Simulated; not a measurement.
# Lattice dynamics of ZnSe (Stilleite, F-43m)

Task: relax ZnSe (Stilleite, F-43m), then find its harmonic phonons.

Program: an electronic-structure code. Level of theory: DFT PBE, scalar-relativistic, plane waves, PAW. Results are calculated unless marked as measured.

Most raw output is cut from this account.

## 1. The structure

It takes space group F-43m (No. 216, cubic). Conventional cell: a = 5.668 Å, b = 5.668 Å, c = 5.668 Å, α = 90.00°, β = 90.00°, γ = 90.00°. Zn has 4 Se at 2.45 Å nearest. Nearest to Se lie 4 Zn at 2.45 Å. Farther neighbours and most contacts between anions are not listed.

## 2. Relaxation

Harmonic phonons are second derivatives at a point where the forces vanish, and they are wanted at zero stress, so atoms and cell are relaxed first.

input.yaml

```yaml
crystal:
  lattice:
    - [0.0, 2.8338, 2.8338]
    - [2.8338, 0.0, 2.8338]
    - [2.8338, 2.8338, 0.0]
  atoms:
    - { symbol: Zn, position: [0.0, 0.0, 0.0] }
    - { symbol: Se, position: [0.25, 0.25, 0.25] }
kpoints:
  mp_grid: { grid: [8, 8, 8] }
hamiltonian:
  xc: pbe
scf:
  occupations: { method: gaussian, width: 0.02 }
output:
  forces: true
  stress: true
  eigenvalues: true
relax:
  adjacent_minimum: "off"
  f_tol: 0.005
  max_steps: 80
  cell: { stress_tol: 0.05 }
```

On the command line:

```console
dft run input.yaml --threads 8 --pin off --max-ram 15360MiB --backend cpu --events-out ev --progress --plain --runs-dir out
```

Run time: 1.7 s. Hardware: 8 threads of Arm Neoverse V2, shared host; peak memory 0.42 GiB.

The steps of the relaxation:

| step | energy less that of the first step (eV) | largest force component (eV/Å) | pressure (GPa) | volume (Å³) |
| --- | --- | --- | --- | --- |
| 1 | 0.0000 | 0.0000 | 2.10 | 45.51 |
| 2 | -0.0090 | 0.0000 | 0.53 | 46.67 |
| 3 | -0.0096 | 0.0000 | 0.03 | 47.08 |
| 4* | -0.0101 | 0.0000 | 0.03 | 47.08 |

Relaxation steps marked * repeat the geometry before them on a plane-wave basis chosen anew for their cell, so energy and pressure can jump there.

The run keeps the 24 symmetry operations that it works with, so distortions that break them were not tested.

| conventional cell, symmetrised | before | after | change |
| --- | --- | --- | --- |
| a (Å) | 5.668 | 5.732 | +1.1 % |
| b (Å) | 5.668 | 5.732 | +1.1 % |
| c (Å) | 5.668 | 5.732 | +1.1 % |
| volume (Å³/atom) | 22.76 | 23.54 | +3.4 % |

The relaxed structure:

```xyz
2
Lattice="0.0000 2.8659 2.8659 2.8659 0.0000 2.8659 2.8659 2.8659 0.0000" Properties=species:S:1:pos:R:3 pbc="T T T"
Zn    0.0000    0.0000    0.0000
Se    1.4330    1.4330    1.4330
```

This step gave:

| Property | Result |
| --- | --- |
| pressure | 0.02999 GPa |
| gap on the k-mesh | 1.154 eV |
| volume per atom | 23.54 Å³ |
| direct gap on mesh | 1.154 eV |

In this step the volume went from 22.76 to 23.54 Å³/atom.

## 3. Relaxing to small forces for the phonons

Phonons need a cell at rest on their own settings, so the relaxation is repeated with tight tolerances on forces and stress, using the mesh and the filling of the phonon run that follows.

input.yaml, the sections that differ from step 2:

```yaml
crystal:
  lattice:
    - [0.0, 2.8659201414, 2.8659201414]
    - [2.8659201414, 0.0, 2.8659201414]
    - [2.8659201414, 2.8659201414, 0.0]
  atoms:
    - { symbol: Zn, position: [0.0, 0.0, 0.0] }
    - { symbol: Se, position: [0.25, 0.25, 0.25] }
scf:
  occupations: { method: fixed }
relax:
  adjacent_minimum: "off"
  f_tol: 0.001
  max_steps: 60
  cell: { stress_tol: 0.01 }
# kpoints, hamiltonian, output: as in step 2
```

Wall time 1.2 s (8 threads); peak memory 0.4 GiB; 7.3 s of CPU time.

Little changed from the start: no atom moved by 0.005 Å and no cell edge by 0.1 %.

Numbers from this step:

```yaml
pressure: 0.007297 GPa
gap_on_the_k_mesh: 1.153 eV
volume_per_atom: 23.55 Å³
direct_gap_on_mesh: 1.153 eV
```

The forces vanish by symmetry and the pressure is 0.007 GPa, within the tolerances set. The cell now holds 23.55 Å³/atom.

## 4. Zone-centre response

The zone centre is the only wavevector solved here; it holds the modes that light can see, as far as symmetry allows. The response to a homogeneous field gives the Born charges and the dielectric tensor.

input.yaml, the sections that differ from step 3:

```yaml
crystal:
  lattice:
    - [0.0, 2.8663043474, 2.8663043474]
    - [2.8663043474, 0.0, 2.8663043474]
    - [2.8663043474, 2.8663043474, 0.0]
  atoms:
    - { symbol: Zn, position: [0.0, 0.0, 0.0] }
    - { symbol: Se, position: [0.25, 0.25, 0.25] }
output:
  eigenvalues: true
phonons:
  method: dfpt
  dielectric: true
  rigid_motions: translations
# kpoints, hamiltonian, scf: as in step 3
# relax: removed
```

Run time: 12 s. Hardware: 8 threads; peak memory 0.8 GiB; 81 s of CPU time.

Numbers from this step:

| Item | Value |
| --- | --- |
| sum-rule residual before enforcement | 1.54e-4 eV/Å² |
| miss of the charge sum rule | 4.96e-5 e |
| estimated error of the dielectric tensor | 0.01971 |
| estimated error of the Born charges | 0.01643 e |
| point group | -43m |
| highest optical mode at the zone centre (no LO-TO term) | 194.6 cm⁻¹ |
| lowest optical zone-centre mode | 194.6 cm⁻¹ |
| mean high-frequency dielectric constant | 7.374 |
| largest Born charge (third of the trace) | 2.106 e |
| mean static dielectric constant | 10.80 |
| top of the zone-centre spectrum with the field | 235.4 cm⁻¹ |

Without the LO-TO term. Patterns of degenerate modes are one choice out of their space. The modes at Γ (shares of kinetic energy by element, %):

| mode | frequency (cm⁻¹) | symmetry | Zn % | Se % |
| --- | --- | --- | --- | --- |
| 1 | 0.0 | acoustic | 45 | 55 |
| 2 | 0.0 | acoustic | 45 | 55 |
| 3 | 0.0 | acoustic | 45 | 55 |
| 4 | 194.6 | T2 | 55 | 45 |
| 5 | 194.6 | T2 | 55 | 45 |
| 6 | 194.6 | T2 | 55 | 45 |

Displacements in mode 6 (194.6 cm⁻¹), the largest set to 1:
```
Zn1  0.00 -0.09  1.00
Se2  0.00  0.07 -0.83
```

Optical modes at the zone centre, without and with the macroscopic field of the longitudinal modes; each column is sorted by frequency, so a row need not hold one and the same mode. Modes with and without the field, by row:

| rank among optical modes | no field (cm⁻¹) | q along (1, 0, 0) (cm⁻¹) |
| --- | --- | --- |
| 1 | 194.6 | 194.6 |
| 2 | 194.6 | 194.6 |
| 3 | 194.6 | 235.4 |

Born charge (rows field, columns displacement) (e), principal values of the symmetric part by kind of site:

| atom | atoms with these values | low | middle | high | mean |
| --- | --- | --- | --- | --- | --- |
| Zn1 | 1 | 2.11 | 2.11 | 2.11 | 2.11 |
| Se2 | 1 | -2.11 | -2.11 | -2.11 | -2.11 |

In full for Se2:

```
-2.11  0.00  0.00
 0.00 -2.11  0.00
 0.00  0.00 -2.11
```

High-frequency dielectric tensor:

```
7.37 0.00 0.00
0.00 7.37 0.00
0.00 0.00 7.37
```

Static dielectric tensor (ions relaxed, fixed cell):

```
10.80  0.00  0.00
 0.00 10.80  0.00
 0.00  0.00 10.80
```

Transverse modes. Infrared lines, with heights relative to the strongest:

| position (cm⁻¹) | label | relative intensity |
| --- | --- | --- |
| 195 | T2 | 100 |

Before it was imposed, the acoustic sum rule was missed by 1.5e-4 eV/Å² and the charge sum rule by 5.0e-5 e. Small misses are needed for a sound result but don't prove that mesh and cutoff are converged. The lowest optical mode is real, 195 cm⁻¹.

The log warns of the k mesh: “the force constants stand on the 8×8×8 k-mesh, whose period is 10.57 times the interband length at k = (0.0000, 0.0000, 0.0000), direct gap 1.153 eV, under 14: take them and everything formed from them as unconverged”.

## 5. Results

* space group after relaxation (within 0.01 Å): F-43m
* volume per atom: 23.5 Å³
* gap on the k-mesh: 1.15 eV
* highest optical mode at the zone centre (no LO-TO term): 195 cm⁻¹
* top of the zone-centre spectrum with the field: 235 cm⁻¹
* lowest optical zone-centre mode: 195 cm⁻¹
* mean high-frequency dielectric constant: 7.37
* mean static dielectric constant: 10.8
* largest Born charge (third of the trace): 2.11 e
* imaginary modes at Γ (the only wavevector solved): none

What this shows: The structure is stable against zone-centre distortions, since no mode there is imaginary; other wavevectors were not solved, so zone-boundary instabilities are untested. Without the field, the optical modes at Γ form one degenerate level at 195 cm⁻¹. No dispersion was computed. With the macroscopic field of the longitudinal modes the top of the zone-centre spectrum lies at 235 cm⁻¹, against 195 cm⁻¹ without it. Lattice motion raises the mean dielectric constant from 7.374 to 10.80. The strongest infrared line is at 195 cm⁻¹. With the field response the log warns that the k mesh is coarse for the force constants too, so the frequencies may not be converged. These are harmonic frequencies at zero temperature: anharmonic shifts, linewidths and thermal expansion are left out.

[Logs are printed without paths, hosts, clocks, repeated set-up lines and the standing remarks that a program may print on its own settings, such as how far it seeks lower states.]

[Hosts, paths, dates, database ids (printed as entryN), source tags and the programs' standing remarks are cut or masked in the printed files.]
